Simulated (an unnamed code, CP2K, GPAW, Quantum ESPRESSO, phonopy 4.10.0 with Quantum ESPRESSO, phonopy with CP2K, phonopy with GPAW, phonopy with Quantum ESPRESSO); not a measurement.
# TlBr (Fm-3m): phonons from several programs

Wanted: supercells of TlBr (Fm-3m) of one size, with several sources of forces.

Calculated with Quantum ESPRESSO 7.5; DFT LDA, scalar-relativistic, plane waves, JTH PAW pseudopotentials (first level).

## 1. The starting structure

It takes space group Fm-3m (No. 225, cubic). The conventional cell has a = 6.684 Å, b = 6.684 Å, c = 6.684 Å, α = 90.00°, β = 90.00°, γ = 90.00°. Nearest to Tl lie 6 Br at 3.34 Å. Nearest to Br lie 6 Tl at 3.34 Å. Farther neighbours and most contacts between anions are not listed.

## 2. A probe with smearing

A cheap run with smearing and empty bands tells whether the crystal has a gap, which sets the smearing width and the k meshes later on.

This step: DFT LDA, scalar-relativistic, plane waves, PAW; PAW set soft_1 (unnamed code).

The input, input.yaml:

```yaml
crystal:
  lattice:
    - [-3.34204176, 0.0, 3.34204176]
    - [0.0, 3.34204176, 3.34204176]
    - [-3.34204176, 3.34204176, 0.0]
  atoms:
    - { symbol: Tl, position: [0.0, 0.0, 0.0] }
    - { symbol: Br, position: [0.5, 0.5, 0.5] }
kpoints:
  mp_grid: { grid: [6, 6, 6] }
hamiltonian:
  xc: lda
  pseudopotentials: { kind: paw, paw: { folder: soft_1 }, xc_functional: pbe }
scf:
  occupations: { method: gaussian, width: 0.1 }
output:
  forces: true
  stress: true
  eigenvalues: true
```

On the command line:

```sh
$ dft run input.yaml --threads 4 --pin off --max-ram 9216MiB --backend cpu --events-out ev --progress --plain --runs-dir out
```

Numbers of over 12 decimals in the logs are rounded to 6 here.

Output:

```text
Engine: dft, x86_64-unknown-linux-gnu
Pseudopotentials: kind: paw
Pseudopotential: Tl, paw, valence charge 13, recommended cutoff 420 eV (normal), soft_1/Tl.paw
Pseudopotential: Br, paw, valence charge 7, recommended cutoff 420 eV (normal), soft_1/Br.paw
Functional definition: SPW92
  exchange = slater_x
  correlation = pw_c
Crystal: 2 atoms, lattice volume = 74.656 Å³
Basis set: ecut = 420 eV, 1459 PW (Γ)
Bands: 14, of which v1, the nominal top of the filled ones, is band 10 counted from 1 (9 counted from 0)
Symmetry: 48 space group operations
Space group: Fm-3m (ITA 225), of the structure as read, at distance tolerance 4.2e-5 Å
k-points: 16 of 216
Non-local potential: Tl, projectors of the file, l = 0: 2, l = 1: 2, l = 2: 2, l = 3: 1
Non-local potential: Br, projectors of the file, l = 0: 2, l = 1: 2, l = 2: 2
PAW form: soft (Blöchl's): semilocal exchange-correlation on the pseudo side does not see the compensation charge
[...]
E_ewald      = -1290.255146
  E_core_change = 0.065070  (= ΣΔE_core)
  E_smearing   = -0.000000  (= −TS)
  E_closure    = -0.000000  (closes the sum)
  Σ components = -13843.439221   (vs F -13843.439221, Δ=0.00e0)
--- Forces (eV/Å), atoms counted from 1 ---
  atom   1  Tl     0.00000000     0.00000000    -0.00000000
  atom   2  Br    -0.00000000    -0.00000000     0.00000000
  max |Σ_I F_I| component: 2.37e-30 eV/Å
--- Stress (GPa, compression-positive) ---
       -2.345024       0.000000      -0.000000
       -0.000000      -2.345024       0.000000
       -0.000000      -0.000000      -2.345024
  P = ⅓ Tr σ = -2.3450 GPa (-23.450 kbar)
--- Band table (eV; the first three rows and the last of 16) ---
  k-point 0: bands = [... 6 lower, -0.9448, 1.8098, 1.8098, 1.8098, 9.4257, 9.4257, 9.4257, 11.3838]
  k-point 1: bands = [... 6 lower, -1.2203, 1.8462, 1.8462, 2.1882, 7.8504, 8.7078, 8.7078, 11.0791]
  k-point 2: bands = [... 6 lower, -1.6548, 1.9263, 1.9263, 2.9195, 6.1221, 7.7654, 7.7654, 11.3557]
  k-point 15: bands = [... 6 lower, -1.0004, 0.6052, 1.0346, 2.2226, 7.6030, 8.3203, 8.3305, 10.9246]
[key lines of the parts left out:]
SCF converged after 7 iterations
Free energy (F): -13843.439221 eV
Fermi energy:    4.356161 eV
```

Elapsed: 1.2 s, on 4 threads of AMD EPYC 9B45 (Zen 5), shared host; peak memory 0.37 GiB; 1.4 s of CPU time.

Numbers from this step:

| Quantity | Value |
| --- | --- |
| pressure | -2.345 GPa |
| gap on the k-mesh | 1.958 eV |
| volume per atom | 37.33 Å³ |

A gap of 2.0 eV opens on this mesh, so the crystal is taken as an insulator; the start stands at -2.3 GPa.

## 3. The level's own cell, Quantum ESPRESSO LDA

A level has its own equilibrium cell, which is sought here; levels that aren't relaxed below take the first one's cell. Plane waves with JTH PAW potentials: the basis doesn't move with the atoms and converges with the cutoff.

This step: DFT LDA, scalar-relativistic, plane waves, JTH PAW pseudopotentials (Quantum ESPRESSO 7.5).

The input, relax.py:

```python
import os
import numpy as np
from ase.io import read, write
from ase.calculators.espresso import Espresso, EspressoProfile
from ase.constraints import FixSymmetry
from ase.optimize import BFGS
from ase.filters import FrechetCellFilter

def calculator(label):
    return Espresso(profile=EspressoProfile(command='mpirun -n 4 pw.x -nk 4', pseudo_dir=os.path.abspath('pseudo')), directory=label,
                    pseudopotentials={'Tl': 'Tl.upf', 'Br': 'Br.upf'}, kpts=(6, 6, 6),
                    input_data=dict(ecutwfc=54.0, ecutrho=270.0, occupations='smearing', smearing='gaussian', degauss=0.002, conv_thr=1e-10,
                                    mixing_beta=0.7, electron_maxstep=200, tprnfor=True, tstress=True))

atoms = read('POSCAR')
atoms.set_constraint(FixSymmetry(atoms, symprec=1e-3))
atoms.calc = calculator('relax')
opt = BFGS(FrechetCellFilter(atoms), trajectory='relax.traj')
if not opt.run(fmax=0.002, steps=80):
    raise RuntimeError('relaxation not converged')
print('cell', atoms.cell.cellpar().round(4), 'volume per atom', round(atoms.get_volume() / len(atoms), 4))
```

The input, POSCAR:

```
Tl Br
 1.0000000000000000
    -3.3420417599999999    0.0000000000000000    3.3420417599999999
     0.0000000000000000    3.3420417599999999    3.3420417599999999
    -3.3420417599999999    3.3420417599999999    0.0000000000000000
 Tl  Br 
   1   1
Direct
 -0.0000000000000000  0.0000000000000000 -0.0000000000000000
  0.5000000000000000  0.5000000000000000  0.5000000000000000
```

On the command line:

```sh
$ python relax.py
```

Output:

```text
[clock times left out]
Step          Energy          fmax
BFGS:    0   -13778.727939        0.599093
BFGS:    1   -13778.741522        0.551119
BFGS:    2   -13778.790770        0.175675
BFGS:    3   -13778.799202        0.031103
BFGS:    4   -13778.798786        0.001505
cell [ 4.5259  4.5259  4.5259 60.     60.     60.    ] volume per atom 32.7766
```

Relaxation path:

```tsv
step	energy less that of the first step (eV)	volume (Å³)
1	0.0000	74.66
2	-0.0136	73.70
3	-0.0628	63.60
4	-0.0713	65.91
5	-0.0708	65.55
```

```tsv
conventional cell, symmetrised	before	after	change
a (Å)	6.684	6.401	-4.2 %
b (Å)	6.684	6.401	-4.2 %
c (Å)	6.684	6.401	-4.2 %
volume (Å³/atom)	37.33	32.78	-12.2 %
```

Final coordinates:

```xyz
2
Lattice="-3.2003 0.0000 3.2003 0.0000 3.2003 3.2003 -3.2003 3.2003 0.0000" Properties=species:S:1:pos:R:3 pbc="T T T"
Tl    0.0000    0.0000    0.0000
Br   -3.2003    3.2003    3.2003
```

Numbers from this step:

```yaml
volume_per_atom: 32.78 Å³
```

The cutoff is raised for this step, since the stress converges more slowly than the forces and a low one would shrink the cell.

## 4. Displaced cells, Quantum ESPRESSO LDA (own cell)

Moving one atom of a 2×2×2 supercell by 0.01 Å and reading all forces gives a row of force constants; symmetry keeps the number of cells small.

The input, forces.py:

```python
import os
import numpy as np
from ase.io import read, write
from ase.calculators.espresso import Espresso, EspressoProfile
from glob import glob

def calculator(label):
    return Espresso(profile=EspressoProfile(command='mpirun -n 4 pw.x -nk 4', pseudo_dir=os.path.abspath('pseudo')), directory=label,
                    pseudopotentials={'Tl': 'Tl.upf', 'Br': 'Br.upf'}, kpts=(3, 3, 3),
                    input_data=dict(ecutwfc=40.0, ecutrho=200.0, occupations='smearing', smearing='gaussian', degauss=0.002, conv_thr=1e-10,
                                    mixing_beta=0.7, electron_maxstep=200, tprnfor=True, tstress=False))

forces = []
for name in sorted(glob('POSCAR-*')):
    atoms = read(name, format='vasp')
    atoms.calc = calculator(name.replace('POSCAR', 'disp'))
    forces.append(atoms.get_forces())
    print(name, 'energy', round(atoms.get_potential_energy(), 6), 'eV  largest force', round(float(abs(forces[-1]).max()), 5), 'eV/A', flush=True)
np.save('forces.npy', np.array(forces))
```

The input, POSCAR:

```
Tl Br
 1.0000000000000000
    -3.2002810000000008    0.0000000000000000    3.2002810000000013
     0.0000000000000000    3.2002810000000013    3.2002810000000008
    -3.2002810000000008    3.2002810000000008    0.0000000000000000
 Tl  Br 
   1   1
Direct
  0.0000000000000000  0.0000000000000000 -0.0000000000000000
  0.4999999999999999  0.5000000000000001  0.5000000000000000
```

The input, displace.py:

```python
import phonopy
from phonopy.interface.calculator import read_crystal_structure, write_supercells_with_displacements

cell, info = read_crystal_structure('POSCAR', interface_mode='vasp')
ph = phonopy.Phonopy(cell, supercell_matrix=[2, 2, 2], primitive_matrix='P')
ph.generate_displacements(distance=0.01)
write_supercells_with_displacements('vasp', ph.supercell, ph.supercells_with_displacements)
ph.save('phonopy_disp.yaml')
print(len(ph.supercells_with_displacements), 'displaced supercells of', len(ph.supercell), 'atoms')
```

On the command line:

```sh
$ python displace.py
$ python forces.py
```

Output:

```text
POSCAR-001 energy -110230.199142 eV  largest force 0.01192 eV/A
POSCAR-002 energy -110230.199138 eV  largest force 0.01249 eV/A
```

The largest force component is 0.012 eV/Å. The forces are taken at 40 Ry, well under the cutoff of the relaxation, so they carry a larger basis error.

## 5. Force constants by phonopy, Quantum ESPRESSO LDA (own cell)

Forces over shifts give the constants, symmetry fills in the rest, and the drift of the forces is removed so that the acoustic modes vanish at Γ. Only wavevectors that fit the supercell are exact.

The input, phonons.py:

```python
import numpy as np
import phonopy

ph = phonopy.load('phonopy_disp.yaml', produce_fc=False, is_nac=False)
f = np.load('forces.npy')
ph.forces = f - f.mean(axis=1, keepdims=True)
ph.produce_force_constants()
ph.symmetrize_force_constants()
ph.run_mesh([2, 2, 2], is_gamma_center=True)
for q, w, x in zip(ph.mesh.qpoints, ph.mesh.weights, ph.mesh.frequencies):
    print('q', np.round(q, 4), 'weight', w, 'THz', np.round(x, 3))
ph.run_mesh([15, 15, 15], is_gamma_center=True)
ph.run_thermal_properties(temperatures=[100, 300], cutoff_frequency=0.05)
for t, F, S, C in zip(*ph.thermal_properties.thermal_properties):
    print(f'T {t:.0f} K  F {F:.3f} kJ/mol  S {S:.3f} J/K/mol  Cv {C:.3f} J/K/mol')
```

On the command line:

```sh
$ python phonons.py
```

Output:

```text
q [0. 0. 0.] weight 1 THz [0.    0.    0.    2.086 2.086 2.086]
q [-0.5  0.   0. ] weight 4 THz [1.214 1.214 2.078 2.651 2.651 3.193]
q [-0.5 -0.5  0. ] weight 3 THz [0.282 0.282 0.449 1.993 2.077 2.077]
T 100 K  F -0.988 kJ/mol  S 63.242 J/K/mol  Cv 46.534 J/K/mol
T 300 K  F -19.872 kJ/mol  S 116.513 J/K/mol  Cv 49.488 J/K/mol
```

Numbers from this step:

- share of modes beyond 3i cm⁻¹ on the dense interpolated mesh: 0
- mean frequency: 60 cm⁻¹
- Debye temperature (second moment): 119 K
- logarithmic mean frequency: 55 cm⁻¹
- lowest frequency on the path: 0 cm⁻¹
- highest optical zone-centre mode (no LO-TO term): 69.57 cm⁻¹
- lowest optical zone-centre mode: 69.57 cm⁻¹
- lowest mode on the q mesh (acoustic ones at the zone centre apart): 9.42 cm⁻¹
- zero-point energy per atom: 11.16 meV
- heat capacity at 300 K: 24.75 J/(mol atoms K)
- vibrational entropy at 300 K: 58.27 J/(mol atoms K)

No LO-TO term; unit eigenvectors of the mass-weighted matrix. The modes at Γ (shares of kinetic energy by element, %):

```tsv
mode	frequency (cm⁻¹)	symmetry	Tl %	Br %
1	0.0	T1u	72	28
2	0.0	T1u	72	28
3	0.0	T1u	72	28
4	69.6	T1u	28	72
5	69.6	T1u	28	72
6	69.6	T1u	28	72
```

Displacements in mode 4 (69.6 cm⁻¹), the largest set to 1:
```
Tl1  0.00  0.29 -0.39
Br2 -0.01 -0.73  1.00
```

Frequencies (cm⁻¹) at each irreducible wavevector; negative means imaginary. Frequencies by wavevector:

```tsv
q (fractions)	star	mode 1	mode 2	mode 3	mode 4	mode 5	mode 6
0 0 0	1	0	0	0	69.57	69.57	69.57
-0.5 0 0	4	40.5	40.5	69.32	88.43	88.43	106.5
-0.5 -0.5 0	3	9.42	9.42	14.97	66.47	69.27	69.27
```

Phonopy, no LO-TO term. The phonon branches at the labelled points (cm⁻¹):

```tsv
point	branch 1	branch 2	branch 3	branch 4	branch 5	branch 6
Γ	0	0	0	70	70	70
halfway	28	28	46	70	80	80
X	9	9	15	66	69	69
halfway	19	23	26	69	70	72
U	30	34	44	72	77	79
jump to K	30	34	44	72	77	79
halfway	34	35	54	75	87	88
Γ	0	0	0	70	70	70
halfway	31	31	51	78	78	89
L	40	40	69	88	88	106
halfway	38	40	58	79	83	93
W	32	32	45	72	78	78
halfway	24	27	33	70	71	74
X	9	9	15	66	69	69
```

The phonon branches as a text plot (rows in cm⁻¹):

```
    104 |                                       *****
    100 |                                     **
     95 |                                    *       *
     91 |                    ***            *         *
     87 |                   ** ***             ******* *
     82 |      *          **     **        * **      ****
     78 |    ** **       *   ***   *     ****         * *****
     73 |  ***    **   ******   *****   ***            ********
     69 |**** ***********           *****       ****         ****
     64 |           **                         *    *
     60 |                    **               *      **
     55 |                   *  **            *
     51 |                 **     *          *          *
     47 |      **                                       ****
     42 |     *  *       *        *        *     *****      *
     38 |    *    *       ******          *   ***   *****    *
     33 |               ****    ** *        **         ******
     29 |   *  **  *    **       **      * *                ***
     24 |    **  *     **         * *     *                  **
     20 |  **     * *  *           *    **                    **
     16 |  *       * ***            *                          **
     11 | *         ***              ** *                       *
      7 | *                          **
      2 |*                             *
         Γ           X  U|K            Γ         L        W     X
```

Phonopy on the run's constants, 15x15x15 mesh, Gaussian sigma 2.0 cm-1. Table of phonon density of states by wavenumber; read off at these points; values in 1/cm⁻¹/cell:

```tsv
wavenumber (cm⁻¹)	Br	Tl
-5.0	0	1.2e-6
0.0	5.0e-5	1.3e-4
5.0	1.9e-5	4.8e-5
10.0	6.9e-4	0.00168
15.0	0.00190	0.00464
20.0	0.00435	0.0113
25.0	0.00913	0.0292
30.0	0.0161	0.0714
33.9	0.0196	0.130
35.0	0.0190	0.148
37.2	0.0160	0.164
40.0	0.00962	0.107
45.0	0.00405	0.0282
50.0	0.00467	0.0352
55.0	0.00387	0.0382
60.0	0.00213	0.0302
65.0	0.00345	0.0156
70.0	0.0532	0.0177
75.0	0.122	0.0223
80.0	0.130	0.0207
81.1	0.130	0.0194
85.0	0.120	0.0125
90.0	0.0519	0.00333
95.0	0.0253	9.5e-4
100.0	0.0149	2.8e-4
105.0	0.00572	4.3e-5
110.0	1.8e-4	0
115.0	0	0
```

Harmonic thermodynamic functions per atom, summed by phonopy over a mesh off the zone centre; melting is ignored. Thermodynamic functions:

```tsv
T (K)	F_vib (meV/atom)	S (J/mol-atom/K)	C_V (J/mol-atom/K)
0	11.16	0	0
50	7.71	16.66	19.26
100	-5.13	31.64	23.27
200	-47.47	48.28	24.51
300	-103	58.27	24.75
400	-167.3	65.41	24.83
500	-238.1	70.95	24.87
600	-314	75.49	24.89
700	-394.3	79.33	24.91
800	-478.3	82.66	24.92
900	-565.5	85.59	24.92
1000	-655.6	88.22	24.93
```

The lowest mode on the 2×2×2 mesh, acoustic ones at Γ apart, lies at 9 cm⁻¹.

## 6. Relaxing the cell, GPAW LDA

A level has its own equilibrium cell, which is sought here; levels that aren't relaxed below take the first one's cell. Plane waves don't move with the atoms and converge with the cutoff; the PAW setups add fixed atomic parts.

This step: DFT LDA, scalar-relativistic, plane waves, GPAW PAW setups (GPAW 26.7.0).

The input, relax.py:

```python
import os
import numpy as np
from ase.io import read, write
from gpaw import GPAW, PW, FermiDirac
from ase.constraints import FixSymmetry
from ase.optimize import BFGS
from ase.filters import FrechetCellFilter

def calculator(label):
    return GPAW(mode=PW(650), xc='LDA', kpts={'size': (6, 6, 6), 'gamma': True}, occupations=FermiDirac(0.01),
                convergence={'forces': 1e-4, 'density': 1e-7}, maxiter=200, txt=label + '.txt')

atoms = read('POSCAR')
atoms.set_constraint(FixSymmetry(atoms, symprec=1e-3))
atoms.calc = calculator('relax')
opt = BFGS(FrechetCellFilter(atoms), trajectory='relax.traj')
if not opt.run(fmax=0.002, steps=80):
    raise RuntimeError('relaxation not converged')
print('cell', atoms.cell.cellpar().round(4), 'volume per atom', round(atoms.get_volume() / len(atoms), 4))
```

POSCAR is that of step 4.

On the command line:

```sh
$ mpirun -n 4 gpaw python relax.py
```

Output:

```text
[clock times left out]
Step          Energy          fmax
BFGS:    0       -6.791868        0.036856
BFGS:    1       -6.791925        0.032454
BFGS:    2       -6.792129        0.000338
cell [ 4.5359  4.5359  4.5359 60.     60.     60.    ] volume per atom 32.9941
cell [ 4.5359  4.5359  4.5359 60.     60.     60.    ] volume per atom 32.9941
cell [ 4.5359  4.5359  4.5359 60.     60.     60.    ] volume per atom 32.9941
cell [ 4.5359  4.5359  4.5359 60.     60.     60.    ] volume per atom 32.9941
```

Step by step:

```tsv
step	energy less that of the first step (eV)	volume (Å³)
1	0.0000	65.55
2	-0.0001	65.61
3	-0.0003	65.99
```

```tsv
conventional cell, symmetrised	before	after	change
a (Å)	6.401	6.415	+0.2 %
b (Å)	6.401	6.415	+0.2 %
c (Å)	6.401	6.415	+0.2 %
volume (Å³/atom)	32.78	32.99	+0.7 %
```

Final coordinates:

```cif
data_structure
_symmetry_space_group_name_H-M 'P 1'
_symmetry_Int_Tables_number 1
_cell_length_a 4.5359
_cell_length_b 4.5359
_cell_length_c 4.5359
_cell_angle_alpha 60.000
_cell_angle_beta 60.000
_cell_angle_gamma 60.000
_cell_volume 65.99
loop_
_atom_site_label
_atom_site_type_symbol
_atom_site_fract_x
_atom_site_fract_y
_atom_site_fract_z
_atom_site_occupancy
Tl1 Tl 0.00000 0.00000 0.00000 1
Br2 Br 0.50000 0.50000 0.50000 1
```

Worked out from the results:

* volume per atom: 32.99 Å³

Its volume is 0.7 % above that of the first level. The cutoff is raised for this step, since the stress converges more slowly than the forces and a low one would shrink the cell.

## 7. Forces on displaced supercells, GPAW LDA (own cell)

The input, forces.py:

```python
import os
import numpy as np
from ase.io import read, write
from gpaw import GPAW, PW, FermiDirac
from glob import glob
from ase.parallel import parprint, world

def calculator(label):
    return GPAW(mode=PW(500), xc='LDA', kpts={'size': (3, 3, 3), 'gamma': True}, occupations=FermiDirac(0.01),
                convergence={'forces': 1e-4, 'density': 1e-7}, maxiter=200, txt=label + '.txt')

forces = []
for name in sorted(glob('POSCAR-*')):
    atoms = read(name, format='vasp')
    atoms.calc = calculator(name.replace('POSCAR', 'disp'))
    forces.append(atoms.get_forces())
    parprint(name, 'energy', round(atoms.get_potential_energy(), 6), 'eV  largest force', round(float(abs(forces[-1]).max()), 5), 'eV/A', flush=True)
if world.rank == 0:
    np.save('forces.npy', np.array(forces))
```

The input, POSCAR:

```
Tl Br
 1.0000000000000000
    -3.2073419999999988    0.0000000000000000    3.2073419999999988
     0.0000000000000000    3.2073419999999979    3.2073419999999992
    -3.2073419999999992    3.2073419999999984    0.0000000000000000
 Tl  Br 
   1   1
Direct
 -0.0000000000000000  0.0000000000000000  0.0000000000000000
  0.4999999999999999  0.5000000000000000  0.5000000000000000
```

displace.py is that of step 4.

On the command line:

```sh
$ python displace.py
$ mpirun -n 4 gpaw python forces.py
```

Output:

```text
POSCAR-001 energy -54.261053 eV  largest force 0.01138 eV/A
POSCAR-002 energy -54.261049 eV  largest force 0.01194 eV/A
```

Numbers from this step:

| Property | Result |
| --- | --- |
| net force left over, by displaced cell | 0, 0 eV/Å |

The largest force component is 0.012 eV/Å.

(Part 1 of 2 ends here.)

[Host names and launcher messages were left out of these logs when they were recorded.]

[Logs are printed without paths, hosts, clocks, repeated set-up lines and the standing remarks that a program may print on its own settings, such as how far it seeks lower states.]

[Hosts, paths, dates, database ids (printed as entryN), source tags and the programs' standing remarks are cut or masked in the printed files.]
